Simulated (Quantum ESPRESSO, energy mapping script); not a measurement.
# Spin model of NiI2 from collinear orders, part 2 of 2

How strongly do the moments of NiI2 couple under PBE+U (6 eV), QE, GBRV? The plan is to run several orders and fit a Heisenberg model.

PBE with U = 6 eV on Ni d, ortho-atomic projectors; plane waves, U on orthogonalised atomic orbitals unless named otherwise, collinear spin, no spin–orbit coupling.

So far. Step 3 (Compensated +− start in cell A (6 atoms)): The run ends antiferromagnetic, 7.27 meV a magnetic atom above the parallel order of its cell. Step 4 (Parallel start in cell B (9 atoms)): The run ends ferromagnetic. For each magnetic atom its energy differs from the parallel run of the first cell by -0.88 meV, an error that one common reference would have brought in.

The database entry behind the starting cell differs from later determinations by our own check (an axis about 0.9 % short against later determinations), so it need not match the best structure at ambient conditions.

## (5) Order 4: uncompensated ++−, cell B of 9 atoms

Level of this step: PBE with U = 6 eV on Ni d, ortho-atomic projectors, GBRV potentials (Quantum ESPRESSO).

This order reverses 4 of the 6 neighbours at 3.89 Å, 0 of the 6 neighbours at 6.74 Å and 2.67 of the 6 neighbours at 6.92 Å, counted for an average magnetic atom.

File pw.in:

```
&control
  calculation = 'scf'
  prefix = 'pw'
  outdir = './tmp/'
  pseudo_dir = './pseudo/'
  verbosity = 'low'
/
&system
  ibrav = 0
  nat = 9
  ntyp = 3
  ecutwfc = 45
  ecutrho = 360
  nbnd = 66
  occupations = 'smearing'
  smearing = 'fd'
  degauss = 0.00367493
  nspin = 2
  starting_magnetization(1) = 0.1111
  starting_magnetization(2) = -0.1111
/
&electrons
  conv_thr = 2.2e-08
  electron_maxstep = 120
  mixing_beta = 0.3
  mixing_mode = 'plain'
/
ATOMIC_SPECIES
  Ni1 58.6934 Ni.upf
  Ni2 58.6934 Ni.upf
  I 126.9045 I.upf
CELL_PARAMETERS angstrom
  -5.83800000 -3.37057087 0.00000000
  -5.83800000 3.37057087 0.00000000
  -1.94600000 -1.12352362 -6.54466667
ATOMIC_POSITIONS crystal
  Ni1 0.66666667 0.66666667 0.00000000
  Ni1 0.33333333 0.33333333 0.00000000
  Ni2 0.00000000 0.00000000 0.00000000
  I 0.91666667 0.66666667 0.25000000
  I 0.58333333 0.33333333 0.25000000
  I 0.25000000 0.00000000 0.25000000
  I 0.41666667 0.66666667 0.75000000
  I 0.08333333 0.33333333 0.75000000
  I 0.75000000 0.00000000 0.75000000
K_POINTS automatic
  4 4 4 0 0 0
HUBBARD {ortho-atomic}
U Ni1-3d 6
U Ni2-3d 6
```

Run with:

```sh
$ OMP_NUM_THREADS=1 mpirun -n 8 pw.x -nk 8 -in pw.in > pw.out
```

The log of the run:

```text
[banner, memory and clock lines left out]
Program PWSCF v.7.5 starts
[...]
unit-cell volume          =    1738.1277 (a.u.)^3
     number of atoms/cell      =            9
[...]
number of electrons       =        96.00
     number of Kohn-Sham states=           66
     kinetic-energy cutoff     =      45.0000  Ry
     charge density cutoff     =     360.0000  Ry
[...]
The total energy is F=E-TS. E is the sum of the following terms:
     one-electron contribution =   -1131.32348602 Ry
     hartree contribution      =     599.72697657 Ry
     xc contribution           =    -397.17955559 Ry
     ewald contribution        =    -494.94019843 Ry
     Hubbard energy            =       0.27784347 Ry
     total magnetization       =     2.00 Bohr mag/cell
     absolute magnetization    =     5.57 Bohr mag/cell
     convergence has been achieved in  20 iterations
[key lines of the parts left out:]
!    total energy              =   -1423.43842001 Ry
the Fermi energy is     6.7923 ev
```

The job ended after 2.6 min (8 MPI ranks of Arm Neoverse V2, shared host; peak memory 2.9 GiB).

The run ends ferrimagnetic, 3.79 meV a magnetic atom below the parallel order of its cell.

## (6) Order 5: parallel, cell C of 6 atoms

A new cell needs its own zero of energy.

File pw.in:

```
&control
  calculation = 'scf'
  prefix = 'pw'
  outdir = './tmp/'
  pseudo_dir = './pseudo/'
  verbosity = 'low'
/
&system
  ibrav = 0
  nat = 6
  ntyp = 2
  ecutwfc = 45
  ecutrho = 360
  nbnd = 47
  occupations = 'smearing'
  smearing = 'fd'
  degauss = 0.00367493
  nspin = 2
  starting_magnetization(1) = 0.1111
/
&electrons
  conv_thr = 1.5e-08
  electron_maxstep = 120
  mixing_beta = 0.3
  mixing_mode = 'plain'
/
ATOMIC_SPECIES
  Ni 58.6934 Ni.upf
  I 126.9045 I.upf
CELL_PARAMETERS angstrom
  1.94600000 -3.37057087 0.00000000
  3.89200000 0.00000000 0.00000000
  1.94600000 -1.12352362 13.08933333
ATOMIC_POSITIONS crystal
  Ni 0.00000000 0.00000000 0.00000000
  Ni 0.50000000 0.50000000 0.50000000
  I 0.87500000 0.87500000 0.37500000
  I 0.37500000 0.37500000 0.87500000
  I 0.62500000 0.62500000 0.12500000
  I 0.12500000 0.12500000 0.62500000
K_POINTS automatic
  6 6 6 0 0 0
HUBBARD {ortho-atomic}
U Ni-3d 6
```

The log of the run:

```text
[banner, memory and clock lines left out]
Program PWSCF v.7.5 starts
[...]
unit-cell volume          =    1158.7518 (a.u.)^3
     number of atoms/cell      =            6
[...]
number of electrons       =        64.00
     number of Kohn-Sham states=           47
     kinetic-energy cutoff     =      45.0000  Ry
     charge density cutoff     =     360.0000  Ry
[...]
The total energy is F=E-TS. E is the sum of the following terms:
     one-electron contribution =    -754.15765421 Ry
     hartree contribution      =     399.76698106 Ry
     xc contribution           =    -264.79091622 Ry
     ewald contribution        =    -329.96013245 Ry
     Hubbard energy            =       0.18371413 Ry
     total magnetization       =     4.00 Bohr mag/cell
     absolute magnetization    =     4.12 Bohr mag/cell
     convergence has been achieved in  18 iterations
[key lines of the parts left out:]
!    total energy              =    -948.95800783 Ry
the Fermi energy is     6.8233 ev
```

Wall time 64 s (8 MPI ranks); peak memory 1.9 GiB; 8.6 min of CPU time.

The run ends ferromagnetic. For each magnetic atom its energy differs from the parallel run of the first cell by 1.71 meV, an error that one common reference would have brought in.

## (7) Order 6: compensated +−, cell C of 6 atoms

This order reverses 0 of the 6 neighbours at 3.89 Å, 0 of the 6 neighbours at 6.74 Å and 6 of the 6 neighbours at 6.92 Å, counted for an average magnetic atom.

pw.in, as its differences from that of step 6:

```diff
@@ -10,6 +10,6 @@
   nat = 6
-  ntyp = 2
+  ntyp = 3
   ecutwfc = 45
   ecutrho = 360
-  nbnd = 47
+  nbnd = 45
   occupations = 'smearing'
@@ -19,2 +19,3 @@
   starting_magnetization(1) = 0.1111
+  starting_magnetization(2) = -0.1111
 /
@@ -27,3 +28,4 @@
 ATOMIC_SPECIES
-  Ni 58.6934 Ni.upf
+  Ni1 58.6934 Ni.upf
+  Ni2 58.6934 Ni.upf
   I 126.9045 I.upf
@@ -34,4 +36,4 @@
 ATOMIC_POSITIONS crystal
-  Ni 0.00000000 0.00000000 0.00000000
-  Ni 0.50000000 0.50000000 0.50000000
+  Ni1 0.00000000 0.00000000 0.00000000
+  Ni2 0.50000000 0.50000000 0.50000000
   I 0.87500000 0.87500000 0.37500000
@@ -43,2 +45,3 @@
 HUBBARD {ortho-atomic}
-U Ni-3d 6
+U Ni1-3d 6
+U Ni2-3d 6
```

The log of the run:

```text
[banner, memory and clock lines left out]
Program PWSCF v.7.5 starts
[...]
unit-cell volume          =    1158.7518 (a.u.)^3
     number of atoms/cell      =            6
[...]
number of electrons       =        64.00
     number of Kohn-Sham states=           45
     kinetic-energy cutoff     =      45.0000  Ry
     charge density cutoff     =     360.0000  Ry
[...]
The total energy is F=E-TS. E is the sum of the following terms:
     one-electron contribution =    -754.25734790 Ry
     hartree contribution      =     399.86244428 Ry
     xc contribution           =    -264.79091260 Ry
     ewald contribution        =    -329.96013245 Ry
     Hubbard energy            =       0.18631582 Ry
     total magnetization       =    -0.00 Bohr mag/cell
     absolute magnetization    =     4.04 Bohr mag/cell
     convergence has been achieved in  20 iterations
[key lines of the parts left out:]
!    total energy              =    -948.95963289 Ry
the Fermi energy is     6.8433 ev
```

Elapsed: 72 s, on 8 MPI ranks; peak memory 1.9 GiB; 9.6 min of CPU time.

The run ends antiferromagnetic, 11.06 meV a magnetic atom below the parallel order of its cell.

## (8) Order 7: parallel, cell D of 6 atoms

A new cell needs its own zero of energy.

This run holds the same structure in another cell (b 3.892 → 6.741 Å, c 13.281 → 6.920 Å, α 81.6 → 99.3°, β 81.6 → 106.3°, γ 60.0 → 90.0°).

File pw.in:

```
&control
  calculation = 'scf'
  prefix = 'pw'
  outdir = './tmp/'
  pseudo_dir = './pseudo/'
  verbosity = 'low'
/
&system
  ibrav = 0
  nat = 6
  ntyp = 2
  ecutwfc = 45
  ecutrho = 360
  nbnd = 47
  occupations = 'smearing'
  smearing = 'fd'
  degauss = 0.00367493
  nspin = 2
  starting_magnetization(1) = 0.1111
/
&electrons
  conv_thr = 1.5e-08
  electron_maxstep = 120
  mixing_beta = 0.3
  mixing_mode = 'plain'
/
ATOMIC_SPECIES
  Ni 58.6934 Ni.upf
  I 126.9045 I.upf
CELL_PARAMETERS angstrom
  -3.89200000 0.00000000 0.00000000
  0.00000000 6.74114174 0.00000000
  1.94600000 -1.12352362 -6.54466667
ATOMIC_POSITIONS crystal
  Ni 0.00000000 0.00000000 0.00000000
  Ni 0.50000000 0.50000000 0.00000000
  I 0.62500000 0.87500000 0.25000000
  I 0.12500000 0.37500000 0.25000000
  I 0.87500000 0.62500000 0.75000000
  I 0.37500000 0.12500000 0.75000000
K_POINTS automatic
  6 3 6 0 0 0
HUBBARD {ortho-atomic}
U Ni-3d 6
```

The log of the run:

```text
[banner, memory and clock lines left out]
Program PWSCF v.7.5 starts
[...]
unit-cell volume          =    1158.7518 (a.u.)^3
     number of atoms/cell      =            6
[...]
number of electrons       =        64.00
     number of Kohn-Sham states=           47
     kinetic-energy cutoff     =      45.0000  Ry
     charge density cutoff     =     360.0000  Ry
[...]
The total energy is F=E-TS. E is the sum of the following terms:
     one-electron contribution =    -754.16371438 Ry
     hartree contribution      =     399.77220528 Ry
     xc contribution           =    -264.79044711 Ry
     ewald contribution        =    -329.96013228 Ry
     Hubbard energy            =       0.18383410 Ry
     total magnetization       =     4.00 Bohr mag/cell
     absolute magnetization    =     4.12 Bohr mag/cell
     convergence has been achieved in  19 iterations
[key lines of the parts left out:]
!    total energy              =    -948.95825452 Ry
the Fermi energy is     6.8028 ev
```

The job ended after 81 s (8 MPI ranks; peak memory 1.8 GiB; 11 min of CPU time).

The run ends ferromagnetic. For each magnetic atom its energy differs from the parallel run of the first cell by 0.03 meV, an error that one common reference would have brought in.

## (9) Order 8: compensated +−, cell D of 6 atoms

This order reverses 4 of the 6 neighbours at 3.89 Å, 4 of the 6 neighbours at 6.74 Å and 2 of the 6 neighbours at 6.92 Å, counted for an average magnetic atom.

pw.in, as its differences from that of step 8:

```diff
@@ -10,6 +10,6 @@
   nat = 6
-  ntyp = 2
+  ntyp = 3
   ecutwfc = 45
   ecutrho = 360
-  nbnd = 47
+  nbnd = 45
   occupations = 'smearing'
@@ -19,2 +19,3 @@
   starting_magnetization(1) = 0.1111
+  starting_magnetization(2) = -0.1111
 /
@@ -27,3 +28,4 @@
 ATOMIC_SPECIES
-  Ni 58.6934 Ni.upf
+  Ni1 58.6934 Ni.upf
+  Ni2 58.6934 Ni.upf
   I 126.9045 I.upf
@@ -34,4 +36,4 @@
 ATOMIC_POSITIONS crystal
-  Ni 0.00000000 0.00000000 0.00000000
-  Ni 0.50000000 0.50000000 0.00000000
+  Ni1 0.00000000 0.00000000 0.00000000
+  Ni2 0.50000000 0.50000000 0.00000000
   I 0.62500000 0.87500000 0.25000000
@@ -43,2 +45,3 @@
 HUBBARD {ortho-atomic}
-U Ni-3d 6
+U Ni1-3d 6
+U Ni2-3d 6
```

The log of the run:

```text
[banner, memory and clock lines left out]
Program PWSCF v.7.5 starts
[...]
unit-cell volume          =    1158.7518 (a.u.)^3
     number of atoms/cell      =            6
[...]
number of electrons       =        64.00
     number of Kohn-Sham states=           45
     kinetic-energy cutoff     =      45.0000  Ry
     charge density cutoff     =     360.0000  Ry
[...]
The total energy is F=E-TS. E is the sum of the following terms:
     one-electron contribution =    -754.18356582 Ry
     hartree contribution      =     399.78745582 Ry
     xc contribution           =    -264.78648946 Ry
     ewald contribution        =    -329.96013228 Ry
     Hubbard energy            =       0.18448058 Ry
     total magnetization       =     0.00 Bohr mag/cell
     absolute magnetization    =     3.72 Bohr mag/cell
     convergence has been achieved in  22 iterations
[key lines of the parts left out:]
!    total energy              =    -948.95825119 Ry
the Fermi energy is     6.8229 ev
```

Elapsed: 88 s, on 8 MPI ranks; peak memory 1.9 GiB.

The run ends antiferromagnetic, 0.02 meV a magnetic atom above the parallel order of its cell.

## (10) Parallel start in cell E (9 atoms)

A new cell needs its own zero of energy.

File pw.in:

```
&control
  calculation = 'scf'
  prefix = 'pw'
  outdir = './tmp/'
  pseudo_dir = './pseudo/'
  verbosity = 'low'
/
&system
  ibrav = 0
  nat = 9
  ntyp = 2
  ecutwfc = 45
  ecutrho = 360
  nbnd = 68
  occupations = 'smearing'
  smearing = 'fd'
  degauss = 0.00367493
  nspin = 2
  starting_magnetization(1) = 0.1111
/
&electrons
  conv_thr = 2.2e-08
  electron_maxstep = 120
  mixing_beta = 0.3
  mixing_mode = 'plain'
/
ATOMIC_SPECIES
  Ni 58.6934 Ni.upf
  I 126.9045 I.upf
CELL_PARAMETERS angstrom
  1.94600000 -3.37057087 0.00000000
  -3.89200000 0.00000000 0.00000000
  0.00000000 0.00000000 -19.63400000
ATOMIC_POSITIONS crystal
  Ni 0.66666667 0.33333333 0.66666667
  Ni 0.33333333 0.66666667 0.33333333
  Ni 0.00000000 0.00000000 0.00000000
  I 0.66666667 0.33333333 0.41666667
  I 0.33333333 0.66666667 0.08333333
  I 0.00000000 0.00000000 0.75000000
  I 0.66666667 0.33333333 0.91666667
  I 0.33333333 0.66666667 0.58333333
  I 0.00000000 0.00000000 0.25000000
K_POINTS automatic
  6 6 2 0 0 0
HUBBARD {ortho-atomic}
U Ni-3d 6
```

The log of the run:

```text
[banner, memory and clock lines left out]
Program PWSCF v.7.5 starts
[...]
unit-cell volume          =    1738.1277 (a.u.)^3
     number of atoms/cell      =            9
[...]
number of electrons       =        96.00
     number of Kohn-Sham states=           68
     kinetic-energy cutoff     =      45.0000  Ry
     charge density cutoff     =     360.0000  Ry
[...]
The total energy is F=E-TS. E is the sum of the following terms:
     one-electron contribution =   -1131.23724801 Ry
     hartree contribution      =     599.65123854 Ry
     xc contribution           =    -397.18636737 Ry
     ewald contribution        =    -494.94019860 Ry
     Hubbard energy            =       0.27556237 Ry
     total magnetization       =     6.00 Bohr mag/cell
     absolute magnetization    =     6.18 Bohr mag/cell
     convergence has been achieved in  23 iterations
[key lines of the parts left out:]
!    total energy              =   -1423.43701328 Ry
the Fermi energy is     6.8235 ev
```

The job ended after 1.9 min (8 MPI ranks; peak memory 2.5 GiB).

The run ends ferromagnetic. For each magnetic atom its energy differs from the parallel run of the first cell by 1.70 meV, an error that one common reference would have brought in.

## (11) Run 10 (uncompensated ++−; cell E, 9 atoms)

This order reverses 0 of the 6 neighbours at 3.89 Å, 0 of the 6 neighbours at 6.74 Å and 4 of the 6 neighbours at 6.92 Å, counted for an average magnetic atom.

pw.in, as its differences from that of step 10:

```diff
@@ -10,6 +10,6 @@
   nat = 9
-  ntyp = 2
+  ntyp = 3
   ecutwfc = 45
   ecutrho = 360
-  nbnd = 68
+  nbnd = 66
   occupations = 'smearing'
@@ -19,2 +19,3 @@
   starting_magnetization(1) = 0.1111
+  starting_magnetization(2) = -0.1111
 /
@@ -27,3 +28,4 @@
 ATOMIC_SPECIES
-  Ni 58.6934 Ni.upf
+  Ni1 58.6934 Ni.upf
+  Ni2 58.6934 Ni.upf
   I 126.9045 I.upf
@@ -34,5 +36,5 @@
 ATOMIC_POSITIONS crystal
-  Ni 0.66666667 0.33333333 0.66666667
-  Ni 0.33333333 0.66666667 0.33333333
-  Ni 0.00000000 0.00000000 0.00000000
+  Ni1 0.66666667 0.33333333 0.66666667
+  Ni1 0.33333333 0.66666667 0.33333333
+  Ni2 0.00000000 0.00000000 0.00000000
   I 0.66666667 0.33333333 0.41666667
@@ -46,2 +48,3 @@
 HUBBARD {ortho-atomic}
-U Ni-3d 6
+U Ni1-3d 6
+U Ni2-3d 6
```

The log of the run:

```text
[banner, memory and clock lines left out]
Program PWSCF v.7.5 starts
[...]
unit-cell volume          =    1738.1277 (a.u.)^3
     number of atoms/cell      =            9
[...]
number of electrons       =        96.00
     number of Kohn-Sham states=           66
     kinetic-energy cutoff     =      45.0000  Ry
     charge density cutoff     =     360.0000  Ry
[...]
The total energy is F=E-TS. E is the sum of the following terms:
     one-electron contribution =   -1131.33985894 Ry
     hartree contribution      =     599.74970298 Ry
     xc contribution           =    -397.18652750 Ry
     ewald contribution        =    -494.94019860 Ry
     Hubbard energy            =       0.27822683 Ry
     total magnetization       =     2.00 Bohr mag/cell
     absolute magnetization    =     6.10 Bohr mag/cell
     convergence has been achieved in  21 iterations
[key lines of the parts left out:]
!    total energy              =   -1423.43865534 Ry
the Fermi energy is     6.8333 ev
```

Run time: 1.7 min. Hardware: 8 MPI ranks; peak memory 2.4 GiB; 14 min of CPU time.

The run ends ferrimagnetic, 7.45 meV a magnetic atom below the parallel order of its cell.

## (12) Mapping onto a Heisenberg model

Each energy difference is a sum of couplings weighted by the pairs that the order reverses. A few near shells are fitted to the differences by least squares. Energies are those extrapolated to zero occupation width, not the free energies F.

Energies from the parallel order of the same cell:

```
                      order  atoms  energy (meV a magnetic atom)  moments (μB)  moments kept as typed  opposed neighbours at 3.89, 6.74, 6.92 Å
         parallel in cell A      6                          0.00          1.55                    yes                                   0, 0, 0
   compensated +− in cell A      6                          7.27          1.56                    yes                                   4, 4, 4
         parallel in cell B      9                          0.00          1.55                    yes                                   0, 0, 0
uncompensated ++− in cell B      9                         -3.79          1.54                    yes                                4, 0, 2.67
         parallel in cell C      6                          0.00          1.55                    yes                                   0, 0, 0
   compensated +− in cell C      6                        -11.06          1.54                    yes                                   0, 0, 6
         parallel in cell D      6                          0.00          1.55                    yes                                   0, 0, 0
   compensated +− in cell D      6                          0.02          1.55                    yes                                   4, 4, 2
         parallel in cell E      9                          0.00          1.55                    yes                                   0, 0, 0
uncompensated ++− in cell E      9                         -7.45  1.54 to 1.55                    yes                                   0, 0, 4
```

Couplings from the energies, with E = −Σ J e·e over ordered pairs:

```
 pair  distance (Å)  neighbours  J (meV)
Ni–Ni          3.89           6    0.142
Ni–Ni          6.74           6     1.01
Ni–Ni          6.92           6   -0.240
Ni–Ni          7.94           6   -0.684
```

These orders cannot tell some unfitted shells from fitted ones: the value at 3.89 Å holds J(3.89) + J(7.78), the value at 6.74 Å holds J(6.74) − J(7.78) and the value at 6.92 Å holds J(6.92) + 2 J(8.84); other unfitted shells add to the values wholly or in part. No temperature is drawn.

The script's first fit left out a shell that the energies need; these couplings were computed anew from the same energies.

Limits of this fit: the parallel runs differ by 2.6 meV between cells, so mesh or basis is not converged.

## (13) Outcome

- lowest order tried: compensated +− in cell C
- largest fitted value (a combination of shells), Ni–Ni at 6.74 Å: 1.01 meV

In words: Of the orders tried, NiI2 prefers the order “compensated +− in cell C” under PBE+U (6 eV), QE, GBRV, with 0 of 6 neighbours at 3.89 Å, 0 of 6 neighbours at 6.74 Å and 6 of 6 neighbours at 6.92 Å opposed. The largest fitted value is 1.0 meV, at 6.74 Å. It is a combination of shells that these orders cannot split, so neither its size nor its sign can be laid on that pair alone. The orders also reverse pairs at 7.78 and 8.84 Å, which are not fitted, so the fitted values hold their part too. The 5 differences hold only 4 independent equations for a pair model, so the fit of 4 couplings has none to spare and its small miss tests the pair form alone. In the fitted orders moments change by up to 0.76 % against the parallel run of the same cell, so their size stays put. With a near shell that the orders cannot separate, no temperature is given. The fit is in doubt: the parallel runs differ by 2.6 meV between cells, so mesh or basis is not converged. The couplings are then rough, the small ones most of all.

[Logs and program files are shortened in this print: banners, set-up blocks, solver, clock and traceback lines can be left out without a mark of their own.]

[Logs are printed without paths, hosts, clocks, repeated set-up lines and the standing remarks that a program may print on its own settings, such as how far it seeks lower states.]

[Hosts, paths, dates, database ids (printed as entryN), source tags and the programs' standing remarks are cut or masked in the printed files.]

[Where a cell is said to come from a database of computed structures, the database is the Materials Project.]
